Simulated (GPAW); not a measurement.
Consider KF (Pm-3m).

```cif
data_structure
_symmetry_space_group_name_H-M 'P 1'
_symmetry_Int_Tables_number 1
_cell_length_a 3.2590
_cell_length_b 3.2590
_cell_length_c 3.2590
_cell_angle_alpha 90.000
_cell_angle_beta 90.000
_cell_angle_gamma 90.000
_cell_volume 34.61
loop_
_atom_site_label
_atom_site_type_symbol
_atom_site_fract_x
_atom_site_fract_y
_atom_site_fract_z
_atom_site_occupancy
K1 K 0.00000 0.00000 0.00000 1
F2 F 0.50000 0.50000 0.50000 1
```

Absorber: atom 2, with 8 K at 2.82 Å (cubic, site symmetry m-3m). Method: GPAW, LDA, full core hole (charged cell), 16-atom cell with 6.5 Å between holes, 4×4×4 k points, dipole transitions, Gaussian full width 0.9 eV up to 4 eV, rising linearly to 3.5 eV at 25 eV.

**Question.** What does the F K edge look like?

Main maxima up to 24 eV above the zero (height): 3.0 eV (3.41), 6.3 eV (1.05), 11.5 eV (0.79) and 20.7 eV (2.00). A K edge sees empty p states on the absorber. The total-energy difference plus the lowest empty eigenvalue puts the zero at 689.48 eV. One term is added: -9.89 eV, since the hole is spin-paired here and a spin-polarised one costs that much less in the free atom (computed apart). The photon energy is then 679.59 eV. The functional and the charged cell's background leave an error in such absolute values: in the free atom LDA prices this hole 4.7 eV below PBE (computed apart), and PBE is itself good to a few eV.

The F K spectrum (energy from the lowest empty level; intensity scaled to a mean of 1 over the first 20 eV):

```
E (eV)  intensity
  -2.0       0.00
  -1.5       0.00
  -1.0       0.00
  -0.5       0.00
   0.0       0.01
   0.5       0.05
   1.0       0.10
   1.5       0.37
   2.0       1.29
   2.5       2.77
   3.0       3.41
   3.5       2.77
   4.0       2.11
   4.5       2.02
   5.0       1.19
   5.5       0.88
   6.0       1.02
   6.5       1.03
   7.0       0.83
   7.5       0.54
   8.0       0.37
   8.5       0.29
   9.0       0.22
   9.5       0.22
  10.0       0.35
  10.5       0.57
  11.0       0.74
  11.5       0.79
  12.0       0.75
  12.5       0.71
  13.0       0.71
  13.5       0.74
  14.0       0.80
  14.5       0.86
  15.0       0.89
  15.5       0.89
  16.0       0.86
  16.5       0.85
  17.0       0.86
  17.5       0.91
  18.0       1.02
  18.5       1.20
  19.0       1.42
  19.5       1.67
  20.0       1.88
  20.5       1.99
  21.0       1.97
  21.5       1.82
  22.0       1.58
  22.5       1.31
  23.0       1.06
  23.5       0.87
  24.0       0.75
  24.5       0.68
  25.0       0.66
  25.5       0.68
  26.0       0.70
  26.5       0.72
  27.0       0.73
  27.5       0.72
  28.0       0.70
  28.5       0.67
  29.0       0.64
```

The mesh is coarse (0.24 Å⁻¹ between points), so small maxima may be mesh ripples. Lifetime broadening is put in by hand, and intensities beyond about 20 eV depend on it and on the partial waves. The structure is a computed Materials Project entry and may be a hypothetical form.

Run times and hardware (GPAW, LDA, KF, cutoff 500 eV), all on 4 MPI ranks of Intel Xeon 6975P-C (Granite Rapids), shared host:

| run | atoms | k-mesh | spectrum's k-mesh | empty bands | core hole | wall time |
| --- | --- | --- | --- | --- | --- | --- |
| SCF | 2 | 8×8×8 | – | – | – | 4.2 s |
| core-level spectrum | 16 | 3×3×3 | 4×4×4 | 167 | FCH | 2.1 min |

[Banner, clock and machine lines of the logs are left out without a mark of their own.]

[Logs are printed without paths, hosts, clocks, repeated set-up lines and the standing remarks that a program may print on its own settings, such as how far it seeks lower states.]

[Hosts, paths, dates, database ids (printed as entryN), source tags and the programs' standing remarks are cut or masked in the printed files.]

[Lists of maxima count a maximum above −3 eV only where it reaches 4 % of the highest in the window and stands out from its surroundings by 2 % of it (1.5 % where it reaches 55 %); shoulders and weaker maxima are passed over, and of the rest the first, up to two pre-edge ones and the few strongest are named.]
